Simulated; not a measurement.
# Band gap of HfS2 (layers cut from the bulk crystal) from density functionals to GW

What gap does each level of theory give for HfS2 (layers cut from the bulk crystal), and in what time?

Main program and level: unnamed code; density functionals, hybrids and G0W0, plane waves, PAW.

## 1. The structure

The cell holds 3 atoms: 2 S and 1 Hf. Cell: a = 3.623 Å, b = 3.623 Å, c = 29.000 Å, α = 90.0°, β = 90.0°, γ = 120.0°. It derives from HfS2. Vacuum lies along c.

Coordinates:

```cif
data_structure
_symmetry_space_group_name_H-M 'P 1'
_symmetry_Int_Tables_number 1
_cell_length_a 3.6231
_cell_length_b 3.6231
_cell_length_c 29.0000
_cell_angle_alpha 90.000
_cell_angle_beta 90.000
_cell_angle_gamma 120.000
_cell_volume 329.67
loop_
_atom_site_label
_atom_site_type_symbol
_atom_site_fract_x
_atom_site_fract_y
_atom_site_fract_z
_atom_site_occupancy
S1 S 0.33333 0.66667 0.44990 1
Hf2 Hf 0.00000 0.00000 0.50000 1
S3 S 0.66667 0.33333 0.55010 1
```

The structure was relaxed with PBE-D3(BJ). At the settings of the band run the largest force is still 0.07 eV/Å. The runs that relaxed it are not among those shown. Spin-orbit coupling is left out unless a step names it. The Coulomb interaction is cut off across the vacuum.

The logs state that the PAW files were generated under PBE.

## 2. PBE on the 6×6×1 mesh

Levels along a band path and on the mesh show where this functional puts the band edges.

This step: DFT, PBE, plane waves, PAW; PAW set soft_1.

input.yaml

```yaml
crystal:
  lattice:
    - [3.6230536076, 0.0, 0.0]
    - [-1.8115268038, 3.1376564635, 0.0]
    - [0.0, 0.0, 29.0]
  atoms:
    - { symbol: S, position: [0.3333333333, 0.6666666667, 0.4498966028] }
    - { symbol: Hf, position: [0.0, 0.0, 0.5] }
    - { symbol: S, position: [0.6666666667, 0.3333333333, 0.5501033972] }
  periodic: [true, true, false]
kpoints:
  mp_grid: { grid: [6, 6, 1] }
  band_path:
    path:
      - [0, 0, 0]
      - [0.5, 0, 0]
      - [0.3333333333333, 0.3333333333333, 0]
      - [0, 0, 0]
    npoints: 10
hamiltonian:
  xc: pbe
  pseudopotentials: { kind: paw, paw: { folder: soft_1 } }
scf:
  occupations: { method: fermi_dirac, width: 0.02 }
  n_extra_bands: 5
output:
  eigenvalues: true
  forces: true
  stress: true
  write_density: true
  write_potential: true
  elf: true
  volumetric_format: npy
```

Launch:

```
> dft run input.yaml --threads 4 --pin off --max-ram 17510MiB --backend cpu --events-out ev --progress --plain --runs-dir out
```

Numbers of over 12 decimals in the logs are rounded to 6 here.

Output:

```text
scf.n_extra_bands = 5 over 19 filled bands (N_el = 38.0): the run solves 24 bands
Engine: dft, aarch64-unknown-linux-gnu
Pseudopotentials: kind: paw
Pseudopotential: S, paw, valence charge 6, recommended cutoff 420 eV (normal), soft_1/S.paw
Pseudopotential: Hf, paw, valence charge 26, recommended cutoff 420 eV (normal), soft_1/Hf.paw
Functional definition: PBE
  parameter kappa = 0.804
  parameter beta = 0.066725
  exchange = pbe_x(kappa = kappa, mu = beta*pi^2/3)
  correlation = pbe_c(beta = beta)
Crystal: 3 atoms, lattice volume = 329.669 Å³
Basis set: ecut = 420 eV, 6337 PW (Γ), exchange–correlation on 50×50×400 points (8 copies of the dense FFT grid, shifted against one another)
Bands: 24, of which v1, the nominal top of the filled ones, is band 19 counted from 1 (18 counted from 0)
Symmetry: 12 space group operations
Space group: P-3m1 (ITA 164), of the structure as read, at distance tolerance 6.9e-5 Å
k-points: 7 of 36
Non-local potential: S, projectors of the file, l = 0: 2, l = 1: 2, l = 2: 1
Non-local potential: Hf, projectors of the file, l = 0: 3, l = 1: 2, l = 2: 2, l = 3: 3
PAW form: soft (Blöchl's): semilocal exchange-correlation on the pseudo side does not see the compensation charge
PAW one-centre angular grid: S, 110 points (default); XC on 64 Gauss nodes
PAW one-centre angular grid: Hf, 590 points (default); XC on 64 Gauss nodes
Initial density: superposition of atomic densities (neutral atoms: chi_scale 0, normalization atom)
Initial wavefunctions: pseudopotential atomic-orbital guess
Functional: x = pbe(κ = 0.804, μ = 0.219515), c = pbe(β = 0.066725)
SCF iter   1: F=—  HF=-17531.937577 eV  |F-HF|=—  |Δ(HF+E_count)|=         —  Δρ=2.41e-2  dr2=3.10e0  ethr=3.10e-3  ⟨swp⟩=16.1  Hψ=1411  notcnv=0
preconditioner: auto → none  [insulator: Δε(μ)=2.187 eV  Ē_g=12.020 eV  σ=0.020 eV  W_gap=1.00  n_scr=16 (ndim 8)  ℏωp=11.2 eV  f_vac=0.769  D(μ)=0.00/eV (n_scr^D=0)  ε∞_Penn≈1.9]
SCF iter   2: F=—  HF=-17531.270056 eV  |F-HF|=—  |Δ(HF+E_count)|=   6.68e-1  Δρ=1.31e-2  dr2=1.16e0  ethr=3.10e-3  ⟨swp⟩=4.0  Hψ=458  notcnv=0  defer=7
SCF iter   3: F=—  HF=-17531.074970 eV  |F-HF|=—  |Δ(HF+E_count)|=   1.95e-1  Δρ=6.41e-3  dr2=2.62e-1  ethr=3.06e-3  ⟨swp⟩=4.6  Hψ=416  notcnv=0  defer=7
SCF iter   4: F=—  HF=-17531.030607 eV  |F-HF|=—  |Δ(HF+E_count)|=   4.44e-2  Δρ=3.20e-3  dr2=2.78e-2  ethr=6.89e-4  ⟨swp⟩=3.3  Hψ=338  notcnv=0  defer=7
SCF iter   5: F=—  HF=-17531.033317 eV  |F-HF|=—  |Δ(HF+E_count)|=   2.71e-3  Δρ=8.93e-4  dr2=1.63e-3  ethr=7.32e-5  ⟨swp⟩=4.0  Hψ=412  notcnv=0  defer=7
SCF iter   6: F=—  HF=-17531.032674 eV  |F-HF|=—  |Δ(HF+E_count)|=   6.43e-4  Δρ=3.01e-4  dr2=4.82e-4  ethr=4.28e-6  ⟨swp⟩=2.6  Hψ=319  notcnv=0  defer=7
SCF iter   7: F=—  HF=-17531.032573 eV  |F-HF|=—  |Δ(HF+E_count)|=   1.01e-4  Δρ=4.11e-5  dr2=5.85e-6  ethr=1.27e-6  ⟨swp⟩=3.0  Hψ=350  notcnv=0  defer=7
SCF iter   8: F=—  HF=-17531.032623 eV  |F-HF|=—  |Δ(HF+E_count)|=   5.00e-5  Δρ=1.05e-5  dr2=3.63e-7  ethr=1.54e-8  ⟨swp⟩=3.4  Hψ=405  notcnv=0  defer=6
SCF iter   9: F=—  HF=-17531.032623 eV  |F-HF|=—  |Δ(HF+E_count)|=   9.09e-8  Δρ=7.13e-6  dr2=4.20e-7  ethr=2.63e-10  ⟨swp⟩=27.0  Hψ=2097  notcnv=0
SCF iter  10: F=-17531.032623 eV  HF=-17531.032623 eV  |F-HF|=1.27e-9  |Δ(HF+E_count)|=   8.74e-8  Δρ=5.25e-7  dr2=1.12e-9  ethr=2.63e-10  ⟨swp⟩=11.7  Hψ=1656  notcnv=0
SCF 1 converged in 10 iterations: F = -17531.032623 eV  dr2 = 1.12e-9
[...]
NSCF: frozen V_eff on 31 k-points
WARN: The input density's exchange-correlation potential varies sharply where the density is thin. Do not read a vacuum level from v_tot or v_xc, or from such a field of the output density. On a cell that repeats whose density bears no net charge and no dipole along the vacuum's axis use v_es (v_loc + v_h of the components); under efield.dipole_correction with no amplitude use v_es + v_field, which holds any external [...]
SCF converged after 10 iterations
Free energy (F): -17531.032623 eV
Harris-Foulkes:  -17531.032623 eV  (|F-HF|=1.27e-9)
Internal energy: -17531.032623 eV  (E = F + TS)
E sigma→0 (E₀):  -17531.032623 eV
Fermi energy:    -5.736758 eV
--- Per-component energies (eV) ---
  E_band       = -790.109247
  E_kinetic    = 615.928056
  E_local      = -78347.938553  (includes V_loc(G=0)·N_el)
  E_nonlocal   = 130.046555
  E_hartree    = 38655.011392
  E_xc         = -443.776919
  E_vxc        = -419.365345  (∫ρ·V_xc dr)
  E_paw        = -8914.797872  (= ΣΔE_a)
  E_vpaw       = -78.808834  (= ΣTr[D̂ρ^β])
  E_aug_tail   = 0.000081  (compensation charges beyond the density's cutoff)
  E_ewald      = 30774.494638
  E_smearing   = -0.000000  (= −TS)
  E_closure    = -0.000000  (closes the sum)
  Σ components = -17531.032623   (vs F -17531.032623, Δ=0.00e0)
--- Forces (eV/Å), atoms counted from 1 ---
  atom   1  S     -0.00000000    -0.00000000    -0.06809637
  atom   2  Hf    -0.00000000    -0.00000000     0.00000000
  atom   3  S     -0.00000000     0.00000000     0.06809637
  max |Σ_I F_I| component: 1.85e-17 eV/Å
--- 2D stress c σ (N/m, compression-positive) ---
        1.031413       0.000000       0.000000
        0.000000       1.031413       0.000000
        0.000000       0.000000       0.000000
  P = ½ c Tr σ = 1.0314 N/m
--- Band table (eV; the first three rows and the last of 7) ---
  k-point 0: bands = [... 15 lower, -8.9669, -7.2543, -6.3431, -6.3431, -4.2921, -4.2921, -3.5772, -1.0358, ... 1 higher]
  k-point 1: bands = [... 15 lower, -8.8209, -7.8629, -6.9300, -6.8542, -4.4299, -3.5168, -3.0534, -1.4632, ... 1 higher]
  k-point 2: bands = [... 15 lower, -8.8874, -8.7050, -7.3870, -7.2489, -4.9391, -2.6043, -2.3754, -0.6305, ... 1 higher]
  k-point 6: bands = [... 15 lower, -9.7974, -8.2327, -8.2327, -8.1520, -3.5385, -2.7310, -2.7310, -0.4134, ... 1 higher]
```

It took 2.6 s on 4 threads of Arm Neoverse V2, shared host; peak memory 0.58 GiB.

Numbers from this step:

- filled bands: 19
- gap: 1.221 eV
- valence top at: Γ
- conduction bottom at: M
- least direct gap: 2.051 eV
- cell height: 29.00 Å
- thickness between outer atoms: 2.906 Å
- ionisation potential (top face): 6.343 eV
- electron affinity (top face): 5.122 eV

Over mesh and path the gap is 1.221 eV, from k = Γ to k = (0.500, 0.000, 0.000). The least direct gap found is 2.051 eV, at k = Γ. The program's warnings for this run: xc potential rough in thin density.

## 3. PBE+SOC on the 6×6×1 mesh

This run has two-component orbitals with spin-orbit coupling.

This step: DFT, PBE with spin-orbit coupling, plane waves, PAW; PAW set soft_1.

input.yaml, the sections that differ from step 2:

```yaml
kpoints:
  mp_grid: { grid: [6, 6, 1] }
  band_path:
    path: [[0.0, 0.0, 0.0], [0.5, 0.0, 0.0], [0.3333333333, 0.3333333333, 0.0]]
    npoints: 1
hamiltonian:
  xc: pbe
  pseudopotentials: { kind: paw_fr, paw: { folder: soft_1 } }
scf:
  occupations: { method: fermi_dirac, width: 0.02 }
  n_extra_bands: 10
magnetization:
  noncollinear: true
  spin_orbit: true
# crystal, output: as in step 2
```

Output:

```text
[...]
non-collinear run that drives no moment, with spin-orbit: no starting moment large enough to seed its density (crystal.atoms[].spin), no starting occupations that ask for one, no magnetisation constraint and no magnetic field, so the semilocal B_xc is pinned to zero
Crystal: 3 atoms, lattice volume = 329.669 Å³
Basis set: ecut = 420 eV, 6337 PW (Γ), exchange–correlation on 50×50×400 points (8 copies of the dense FFT grid, shifted against one another)
Bands: 48, of which v1, the nominal top of the filled ones, is band 38 counted from 1 (37 counted from 0)
Symmetry: 12 space group operations + 12 with time reversal
[...]
k-points: 7 of 36
Projection manifold: j_resolved (fully-relativistic pseudo-atomic orbitals)
[...]
Fermi energy:    -5.706969 eV
[...]
--- Forces (eV/Å), atoms counted from 1 ---
  atom   1  S     -0.00000000    -0.00000000    -0.05553407
  atom   2  Hf     0.00000000     0.00000000     0.00000000
  atom   3  S     -0.00000000     0.00000000     0.05553407
  max |Σ_I F_I| component: 9.25e-18 eV/Å
--- 2D stress c σ (N/m, compression-positive) ---
        0.936589       0.000000       0.000000
       -0.000000       0.936589       0.000000
        0.000000       0.000000       0.000000
  P = ½ c Tr σ = 0.9366 N/m
--- Band table (eV; the first three rows and the last of 7) ---
  k-point 0: bands = [... 34 lower, -6.4093, -6.4093, -6.2755, -6.2755, -4.3147, -4.3147, -4.2811, -4.2811, ... 6 higher]
  k-point 1: bands = [... 34 lower, -6.9628, -6.9628, -6.8178, -6.8178, -4.4279, -4.4279, -3.5316, -3.5316, ... 6 higher]
  k-point 2: bands = [... 34 lower, -7.4224, -7.4224, -7.2126, -7.2126, -4.9329, -4.9329, -2.6433, -2.6433, ... 6 higher]
  k-point 6: bands = [... 34 lower, -8.2242, -8.2242, -8.1211, -8.1211, -3.5437, -3.5437, -2.8381, -2.8381, ... 6 higher]
[key lines of the parts left out:]
SCF converged after 9 iterations
Magnetization: |M| = 0.0000 μB,  M = (+0.0000, +0.0000, +0.0000) μB
Free energy (F): -17549.687251 eV
```

It took 10 s on 4 threads; peak memory 1.3 GiB.

This step gave:

* gap: 1.159 eV
* valence top at: Γ
* conduction bottom at: M
* least direct gap: 1.961 eV
* cell height: 29.00 Å
* thickness between outer atoms: 2.906 Å
* ionisation potential (top face): 6.275 eV
* electron affinity (top face): 5.116 eV

Over mesh and listed points the gap is 1.159 eV, from k = Γ to k = (0.500, 0.000, 0.000). The least direct gap found is 1.961 eV, at k = Γ. PBE+SOC against PBE: 1.159 − 1.221 = −0.062 eV, with the same mesh, set of files (read in its fully relativistic form for the spin-orbit run) and cutoff, and both edges at the same k points. The spin-orbit run sees mesh and listed points alone, so its gap is an upper bound: the coupling can move an edge off these points, and the change over the zone, its sign included where it is small, is not known.

## 4. HSE06 on the 6×6×1 mesh

HSE06 mixes in a quarter of exact exchange at short range.

This step: DFT, HSE06, plane waves, PAW; PAW set soft_1.

input.yaml, the sections that differ from step 3:

```yaml
hamiltonian:
  xc: hse06
  pseudopotentials: { kind: paw, paw: { folder: soft_1 } }
scf:
  occupations: { method: fixed }
  n_extra_bands: 5
output:
  eigenvalues: true
# crystal, kpoints: as in step 3
# magnetization: removed
```

Output:

```text
[...]
davidson cushion auto → on  (no smearing: the cushion is to keep the highest requested band from converging to the state above it; pin scf.eigensolver.cushion to override)
Crystal: 3 atoms, lattice volume = 329.669 Å³
Basis set: ecut = 420 eV, 6337 PW (Γ)
Bands: 24, of which v1, the nominal top of the filled ones, is band 19 counted from 1 (18 counted from 0)
[... 1 set-up line as in the run before ...]
[...]
k-points: 7 of 36
[...]
k-point 0: bands = [... 15 lower, -9.8895, -7.9737, -6.9936, -6.9936, -3.9795, -3.9795, -3.1797, -0.7689, ... 1 higher]
  k-point 1: bands = [... 15 lower, -9.7385, -8.6127, -7.6026, -7.5517, -4.1531, -3.1514, -2.6451, -1.1226, ... 1 higher]
  k-point 2: bands = [... 15 lower, -9.7823, -9.6137, -8.1512, -7.9925, -4.7207, -2.1197, -1.8939, -0.2455, ... 1 higher]
  k-point 6: bands = [... 15 lower, -10.8078, -9.0860, -9.0860, -9.0386, -3.1514, -2.2879, -2.2879, 0.0199, ... 1 higher]
  the weakly bound empty levels are not read free of the cell's end (exact_exchange)
[key lines of the parts left out:]
Free energy (F): -17532.677998 eV
Fermi energy:    -6.993614 eV
```

It took 39 s on 4 threads; peak memory 4.1 GiB.

This step gave:

```yaml
gap: 2.060 eV
valence_top_at: Γ
conduction_bottom_at: M
least_direct_gap: 3.014 eV
ionisation_potential_top_face: 6.994 eV
electron_affinity_top_face: 4.934 eV
exact_exchange_fraction: 0.25
```

Over mesh and listed points the gap is 2.060 eV, from k = Γ to k = (0.500, 0.000, 0.000). The least direct gap found is 3.014 eV, at k = Γ. HSE06 against PBE: 2.060 − 1.221 = +0.839 eV, with the same mesh, files and cutoff, and both edges at the same k points.

## 5. G0W0@PBE, 6×6×1 mesh, 264 empty bands, screening to 50 eV, PAW set soft_1 files

G0W0 replaces the xc potential by a self-energy built once from the orbitals of the start. Levels are corrected in the window of bands that the input names, at points of the mesh.

This step: G0W0 on PBE, plane waves, PAW; PAW set soft_1.

input.yaml, as its differences from that of step 4:

```diff
@@ -12,7 +12,4 @@
   mp_grid: { grid: [6, 6, 1] }
-  band_path:
-    path: [[0.0, 0.0, 0.0], [0.5, 0.0, 0.0], [0.3333333333, 0.3333333333, 0.0]]
-    npoints: 1
 hamiltonian:
-  xc: hse06
+  xc: pbe
   pseudopotentials: { kind: paw, paw: { folder: soft_1 } }
@@ -20,4 +17,8 @@
   occupations: { method: fixed }
-  n_extra_bands: 5
-output:
-  eigenvalues: true
+  convergence: { dr2_threshold: 1.0e-10 }
+gw:
+  n_empty_bands: 264
+  ecut_chi: 50.0
+  qp_bands: [v2, c2]
+  qp_kpoints: band_edges
+  screening: { model: contour_deformation }
```

Output:

```text
[...]
Crystal: 3 atoms, lattice volume = 329.669 Å³
Basis set: ecut = 420 eV, 6337 PW (Γ)
Bands: 23, of which v1, the nominal top of the filled ones, is band 19 counted from 1 (18 counted from 0)
[... 1 set-up line as in the run before ...]
[...]
k-points: 7 of 36
[...]
1    21     -3.5168   -11.2150    -4.4024   -16.5166  0.7230    -2.5790    -2.6176  root
[...]
6    18     -8.2326   -18.3705     2.7847   -15.1564  0.6833    -8.6704    -8.6620  root
     6    19     -8.1520   -18.1466     2.8783   -14.7260  0.7011    -8.7069    -8.6943  root
     6    20     -3.5384   -10.2879    -4.6562   -15.8169  0.7303    -2.6281    -2.6656  root
     6    21     -2.7309   -10.9506    -4.7054   -16.5585  0.7062    -1.7935    -1.8284  root
[key lines of the parts left out:]
SCF converged after 12 iterations
Free energy (F): -17531.032644 eV
Fermi energy:    -6.343030 eV
```

Wall time 48 s (4 threads); peak memory 1.6 GiB.

This step gave:

| Item | Value |
| --- | --- |
| bands summed | 283 |
| plane waves in the screening matrix | 249 |
| G0W0 gap over the corrected points | 2.331 eV |
| k of the valence top | 0, 0, 0 |
| k of the conduction bottom | 0, -0.5, 0 |
| starting gap on the mesh | 1.221 eV |
| Z at the valence top | 0.7332 |
| Z at the conduction bottom | 0.7415 |
| least direct G0W0 gap over the corrected points | 3.284 eV |

Over all 7 irreducible mesh points the G0W0 gap is 2.331 eV, from k = Γ to k = (0.000, -0.500, 0.000). The PBE gap of this run on the mesh is 1.221 eV. The two states that bound the G0W0 gap lie that far apart at the start, so the correction of the gap is 2.331 − 1.221 = +1.110 eV.

## 6. Gap and time by level

Each gap is the least one over the points named; times are wall times on shared hosts, not benchmarks. A G0W0 time includes the run's own self-consistent start. Runs with listed points see these and the mesh alone, so an edge that moves elsewhere is missed. Rows marked * are further runs, not shown as steps, whose inputs differ from the G0W0 step on the same start in the columns given; solver thresholds can differ too. Symmetry makes (0.500, 0.000, 0.000) and (0.000, -0.500, 0.000) one point.

| level | mesh | files, cutoff | bands summed, screening | points | gap (eV) | valence top | conduction bottom | least direct gap (eV) | time |
| --- | --- | --- | --- | --- | --- | --- | --- | --- | --- |
| PBE | 6×6×1 | soft_1 PAW, 420 eV | - | mesh and path | 1.221 | Γ | (0.500, 0.000, 0.000) | 2.051 | 2.6 s |
| PBE+SOC | 6×6×1 | soft_1 PAW, 420 eV | - | mesh and listed points | 1.159 | Γ | (0.500, 0.000, 0.000) | 1.961 | 10 s |
| HSE06 | 6×6×1 | soft_1 PAW, 420 eV | - | mesh and listed points | 2.060 | Γ | (0.500, 0.000, 0.000) | 3.014 | 39 s |
| G0W0@PBE* | 6×6×1 | soft_1 PAW, 420 eV | 129, 28 eV | all 7 irreducible mesh points | 2.319 | Γ | (0.000, -0.500, 0.000) | 3.303 | 17 s |
| G0W0@PBE | 6×6×1 | soft_1 PAW, 420 eV | 283, 50 eV | all 7 irreducible mesh points | 2.331 | Γ | (0.000, -0.500, 0.000) | 3.284 | 48 s |

## 7. What came out

| Quantity | Value |
| --- | --- |
| PBE, over mesh and path | 1.221 eV |
| PBE+SOC, over mesh and listed points | 1.159 eV |
| HSE06, over mesh and listed points | 2.060 eV |
| G0W0@PBE (283 bands, 6×6×1), over all 7 irreducible mesh points | 2.331 eV |
| known limits | finite bands, screening cutoff and k mesh; no spin-orbit coupling in G0W0; screening cutoff under 40 eV in some runs |

What this shows: The rows run from 1.159 eV (PBE+SOC) to 2.331 eV (G0W0@PBE (283 bands, 6×6×1)). They differ in bands and screening cutoff of G0W0 and the points over which the gap was sought as well as in level, so only pairs that share these are like for like. PBE+SOC against PBE: 1.159 − 1.221 = −0.062 eV, with the same mesh, set of files (read in its fully relativistic form for the spin-orbit run) and cutoff, and both edges at the same k points. The spin-orbit run sees mesh and listed points alone, so its gap is an upper bound: the coupling can move an edge off these points, and the change over the zone, its sign included where it is small, is not known. HSE06 against PBE: 2.060 − 1.221 = +0.839 eV, with the same mesh, files and cutoff, and both edges at the same k points. G0W0@PBE (283 bands, 6×6×1) moves the gap of its own start on the mesh by 2.331 − 1.221 = +1.110 eV, between the same two levels. Both edges that PBE shows over mesh and path lie at k points where levels were corrected. Levels at other points were not corrected, so a lower G0W0 gap elsewhere in the zone is not ruled out. What spin-orbit coupling does to the G0W0 levels was not computed, so no sum with the G0W0 gap is formed. For G0W0@PBE: from 129 bands and 28 eV to 283 bands and 50 eV the gap moves by 2.331 − 2.319 = +0.012 eV; bands and screening cutoff rise together, so their parts are not told apart. Two runs can't test a law of convergence, so the limit is not known. The G0W0 runs are scalar-relativistic. No pair of G0W0 runs that differ in the mesh alone is shown (6×6×1 is a supercell whose nearest images lie 22 Å apart), so the error from the mesh is not known here. G0W0 is shown with one set of atomic data (soft_1 PAW), so the error from the files is not known here. A screening cutoff under 40 eV is crude: G0W0@PBE with 129 bands at 28 eV.

[Paths, hosts, dates, memory and timing lines, banners, echoed tables and standing remarks are left out of the program output.]

[Logs are printed without paths, hosts, clocks, repeated set-up lines and the standing remarks that a program may print on its own settings, such as how far it seeks lower states.]

[Runs of the session that timed out or met a known fault of the program may be left out.]

[Cells called generated may have been cut or substituted from an entry of the Crystallography Open Database or the Materials Project.]

[Hosts, paths, dates, database ids (printed as entryN), source tags and the programs' standing remarks are cut or masked in the printed files.]
